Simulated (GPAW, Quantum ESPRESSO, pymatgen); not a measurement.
# V: relaxed cells against the measured structure, part 2 of 2

A determination of V (Journal of the Electrochemical Society 107 69 1960; from the Crystallography Open Database) has the symmetry Im-3m by its coordinates and, in the standard setting, a = 3.0241 Å, at 298.15 K. Of 7 other database entries left by a screen for date, conditions and known doubts (one for each paper, copies merged, outliers from papers on other subjects dropped), 7 agree within 0.3 % on the edges; their volumes differ by -0.7 to +0.4 %. The database also has entries of this formula in Fm-3m, which weren't examined. The runs start from another database entry of the same phase, not among these (a = 3.0259 Å). The calculations give a static lattice, without the thermal and zero-point expansion that the measured cell holds, so a cell somewhat smaller than measured can be the better one. How near does each level of theory come, and at what cost?

Plane-wave DFT relaxations.

So far, conv a (Å): step 2 (PBE, the base run (Quantum ESPRESSO, GBRV 1.5 ultrasoft)) 3.00; step 3 (PBEsol GBRV ultrasoft, pseudo files V: v_pbesol_v1.4.uspp.F.UPF) 2.96; step 4 (LDA GBRV ultrasoft, pseudo files V: v_lda_v1.4.uspp.F.UPF) 2.93.

## 6. rVV10

Level of this step: DFT, rVV10, plane waves, GBRV 1.5 ultrasoft potentials, scalar-relativistic, no spin, cell and ions relaxed at zero pressure, no thermal or zero-point expansion (Quantum ESPRESSO).

rVV10 joins a stiff exchange to a nonlocal correlation term; it runs on the PBE potentials.

pw.in

```
&control
  calculation = 'vc-relax'
  pseudo_dir = './'
  outdir = './tmp'
  disk_io = 'none'
  tstress = .true.
  tprnfor = .true.
  forc_conv_thr = 3.89e-04
  etot_conv_thr = 1.0e-4
  nstep = 60
/
&system
  ibrav = 0
  nat = 1
  ntyp = 1
  ecutwfc = 40
  ecutrho = 240
  occupations = 'smearing'
  smearing = 'fd'
  degauss = 0.00367
  input_dft = 'rvv10'
/
&electrons
  conv_thr = 5.0e-09
  mixing_beta = 0.4
  electron_maxstep = 120
/
&ions
/
&cell
  press_conv_thr = 0.15
/
ATOMIC_SPECIES
  V 50.941 v_pbe_v1.4.uspp.F.UPF
CELL_PARAMETERS angstrom
  -1.51294500 1.51294500 1.51294500
  1.51294500 -1.51294500 1.51294500
  1.51294500 1.51294500 -1.51294500
ATOMIC_POSITIONS crystal
  V 0.00000000 0.00000000 0.00000000
K_POINTS automatic
  15 15 15 0 0 0
```

Started as:

```sh
OMP_NUM_THREADS=1 mpirun -n 4 pw.x -nk 4 -in pw.in > pw.x.log
```

Log:

```text
[banner, memory and clock lines left out]
Program PWSCF v.7.5 starts

          URL

     IMPORTANT: XC functional enforced from input :
     Exchange-correlation= RVV10
                           (   1   4  13   4  26   0   0)
     Any further DFT definition will be discarded
     Please, verify this is what you really want

     Message from routine setup:
     using ibrav=0 with symmetry is DISCOURAGED, use correct ibrav instead

     G-vector sticks info
[...]
Computing stress (Cartesian axis) and pressure

     negative rho (up, down):  1.591E-03 0.000E+00
          total   stress  (Ry/bohr**3)                   (kbar)     P=       -0.20
[...]
-0.00000000  -0.00000138  -0.00000000           -0.00       -0.20       -0.00
  -0.00000000  -0.00000000  -0.00000138           -0.00       -0.00       -0.20

     Message from routine punch:
     Nothing written, as per user request (disk_io='none')

     [... timings left out ...]
[key lines of the parts left out:]
!    total energy              =    -145.20654255 Ry
the Fermi energy is    16.5257 ev
convergence has been achieved in   8 iterations
```

It took 15 s on 4 MPI ranks of Intel Xeon at 2.50GHz (Skylake/Cascade Lake), shared host; peak memory 0.28 GiB.

Conventional cell: a = 3.0038 Å (-0.67 %); volume 13.551 Å³ an atom.

rVV10: volume error -2.0 %, against -2.8 % for PBE; the edges move by 0.29 % at most.

## 7. rev-vdW-DF2

rev-vdW-DF2 pairs the second vdW-DF kernel with a softer exchange; it runs on the PBE potentials.

pw.in: that of step 6 with these lines changed.

```diff
@@ -20,3 +20,3 @@
   degauss = 0.00367
-  input_dft = 'rvv10'
+  input_dft = 'vdw-df2-b86r'
 /
```

Log:

```text
[banner, memory and clock lines left out]
Program PWSCF v.7.5 starts

          URL

     IMPORTANT: XC functional enforced from input :
     Exchange-correlation= VDW-DF2-B86R
                           (   1   4  26   0   2   0   0)
     Any further DFT definition will be discarded
     Please, verify this is what you really want

     Message from routine setup:
     using ibrav=0 with symmetry is DISCOURAGED, use correct ibrav instead

[...]
Message from routine punch:
     Nothing written, as per user request (disk_io='none')

     [... timings left out ...]
Note: The following floating-point exceptions are signalling: IEEE_UNDERFLOW_FLAG IEEE_DENORMAL
Note: The following floating-point exceptions are signalling: IEEE_UNDERFLOW_FLAG IEEE_DENORMAL
Note: The following floating-point exceptions are signalling: IEEE_UNDERFLOW_FLAG IEEE_DENORMAL
Note: The following floating-point exceptions are signalling: IEEE_UNDERFLOW_FLAG IEEE_DENORMAL
[key lines of the parts left out:]
!    total energy              =    -145.10909105 Ry
the Fermi energy is    16.9956 ev
convergence has been achieved in   9 iterations
```

Wall time 41 s (4 MPI ranks); peak memory 0.29 GiB; 2.7 min of CPU time.

Conventional cell: a = 2.9729 Å (-1.69 %); volume 13.137 Å³ an atom.

rev-vdW-DF2: volume error -5.0 %, against -2.8 % for PBE; the edges move by 0.74 % at most.

## 8. PBE (QE, PseudoDojo)

Quantum ESPRESSO runs PBE again with another set of potentials, PseudoDojo 0.4.1 norm-conserving, and a cutoff of 1143 eV that wasn't tested.

pw.in: that of step 7 with these lines changed.

```diff
@@ -15,4 +15,4 @@
   ntyp = 1
-  ecutwfc = 40
-  ecutrho = 240
+  ecutwfc = 84
+  ecutrho = 336
   occupations = 'smearing'
@@ -20,3 +20,2 @@
   degauss = 0.00367
-  input_dft = 'vdw-df2-b86r'
 /
@@ -33,3 +32,3 @@
 ATOMIC_SPECIES
-  V 50.941 v_pbe_v1.4.uspp.F.UPF
+  V 50.941 V.upf
 CELL_PARAMETERS angstrom
```

Log:

```text
[banner, memory and clock lines left out]
Program PWSCF v.7.5 starts

          URL

     Message from routine setup:
     using ibrav=0 with symmetry is DISCOURAGED, use correct ibrav instead

     G-vector sticks info

     bravais-lattice index     =            0
     lattice parameter (alat)  =       4.9520  a.u.
     unit-cell volume          =      93.4816 (a.u.)^3
     number of atoms/cell      =            1
[...]
Total force =     0.000000     Total SCF correction =     0.000000

     Computing stress (Cartesian axis) and pressure

          total   stress  (Ry/bohr**3)                   (kbar)     P=       -0.11
[...]
0.00000000  -0.00000077  -0.00000000            0.00       -0.11       -0.00
  -0.00000000   0.00000000  -0.00000077           -0.00        0.00       -0.11

     Message from routine punch:
     Nothing written, as per user request (disk_io='none')

     [... timings left out ...]
[key lines of the parts left out:]
!    total energy              =    -147.61755907 Ry
the Fermi energy is    16.6951 ev
convergence has been achieved in  10 iterations
```

Elapsed: 43 s, on 4 MPI ranks; peak memory 0.24 GiB.

Conventional cell: a = 2.9968 Å (-0.90 %); volume 13.457 Å³ an atom.

PBE (QE, PseudoDojo): volume error -2.7 %, against -2.8 % for PBE; the edges move by 0.06 % at most.

## 9. PBE-D3(BJ)

Semilocal functionals miss long-range dispersion, so an attractive term is added, which should shrink the cell.

pw.in: that of step 8 with these lines changed.

```diff
@@ -15,4 +15,4 @@
   ntyp = 1
-  ecutwfc = 84
-  ecutrho = 336
+  ecutwfc = 40
+  ecutrho = 240
   occupations = 'smearing'
@@ -20,2 +20,5 @@
   degauss = 0.00367
+  vdw_corr = 'dft-d3'
+  dftd3_version = 4
+  dftd3_threebody = .false.
 /
@@ -32,3 +35,3 @@
 ATOMIC_SPECIES
-  V 50.941 V.upf
+  V 50.941 v_pbe_v1.4.uspp.F.UPF
 CELL_PARAMETERS angstrom
```

Log:

```text
[banner, memory and clock lines left out]
Program PWSCF v.7.5 starts

          URL

     Message from routine setup:
     using ibrav=0 with symmetry is DISCOURAGED, use correct ibrav instead

     G-vector sticks info

     bravais-lattice index     =            0
     lattice parameter (alat)  =       4.9520  a.u.
     unit-cell volume          =      93.4816 (a.u.)^3
     number of atoms/cell      =            1
[...]
-0.00000000  -0.00000000   0.00000103           -0.00       -0.00        0.15

     Message from routine punch:
     Nothing written, as per user request (disk_io='none')

     [... timings left out ...]
Note: The following floating-point exceptions are signalling: IEEE_UNDERFLOW_FLAG
Note: The following floating-point exceptions are signalling: IEEE_UNDERFLOW_FLAG
Note: The following floating-point exceptions are signalling: IEEE_UNDERFLOW_FLAG
Note: The following floating-point exceptions are signalling: IEEE_UNDERFLOW_FLAG
[key lines of the parts left out:]
!    total energy              =    -145.12658395 Ry
the Fermi energy is    17.5722 ev
convergence has been achieved in   9 iterations
```

Wall time 12 s (4 MPI ranks); peak memory 0.27 GiB; 47 s of CPU time.

Conventional cell: a = 2.9492 Å (-2.48 %); volume 12.826 Å³ an atom.

PBE-D3(BJ): volume error -7.2 %, against -2.8 % for PBE; the edges move by 1.53 % at most.

## 10. All runs together

```
                 run  Δa (%)  ΔV (%)  wall time
                 PBE   -0.96    -2.8       12 s
              PBEsol   -2.22    -6.5       12 s
                 LDA   -3.23    -9.4       12 s
               rVV10   -0.67    -2.0       15 s
         rev-vdW-DF2   -1.69    -5.0       41 s
PBE (QE, PseudoDojo)   -0.90    -2.7       43 s
          PBE-D3(BJ)   -2.48    -7.2       12 s
```

Quantum ESPRESSO times are on 4 MPI ranks of Intel Xeon at 2.50GHz (Skylake/Cascade Lake), shared host.

## 11. Summary of results

```json
{"measured volume": "13.828 Å³ an atom", "range over the levels shown, base settings": "-9.4 to -2.0 %", "a, rVV10": "3.0038 Å (measured 3.0241 Å)"}
```

**Reading.** Among the levels shown here at base settings, second runs of a level in another program or with other potentials apart, nearest the measured volume is rVV10 (-2.0 %) and furthest LDA (-9.4 %). Thermal and zero-point motion add to the measured volume, from a few tenths of a percent in stiff or open networks to a few percent in soft salts, soft metals and crystals of the lightest elements, and a static lattice lacks it, so the fair target lies somewhat below the measured value, by an amount that wasn't calculated. The other entries differ from the reference by up to 0.7 % in volume. The order among levels that lie close together is therefore not settled, and convergence was looked at for the base level at most. Even PBE lies below the measured volume. Dispersion changes the volume by -4.4 points in PBE-D3(BJ). PBE (QE, PseudoDojo) lands +0.2 points from the PBE run with GBRV potentials; its own cutoff and mesh weren't tested. Among the Quantum ESPRESSO levels shown, wall times run from 12 s (PBE) to 41 s (rev-vdW-DF2); they depend on the number of relaxation steps and on a shared host as well as on the functional. The series held 11 more runs that this account leaves out, of which 2 used unsound settings on purpose. Further levels at base settings are among them, so «nearest», «furthest» and the ranges hold for the levels shown alone.

[Logs are printed without paths, hosts, clocks, repeated set-up lines and the standing remarks that a program may print on its own settings, such as how far it seeks lower states.]

[Hosts, paths, dates, database ids (printed as entryN), source tags and the programs' standing remarks are cut or masked in the printed files.]

[Quantum ESPRESSO's closing line is left out.]
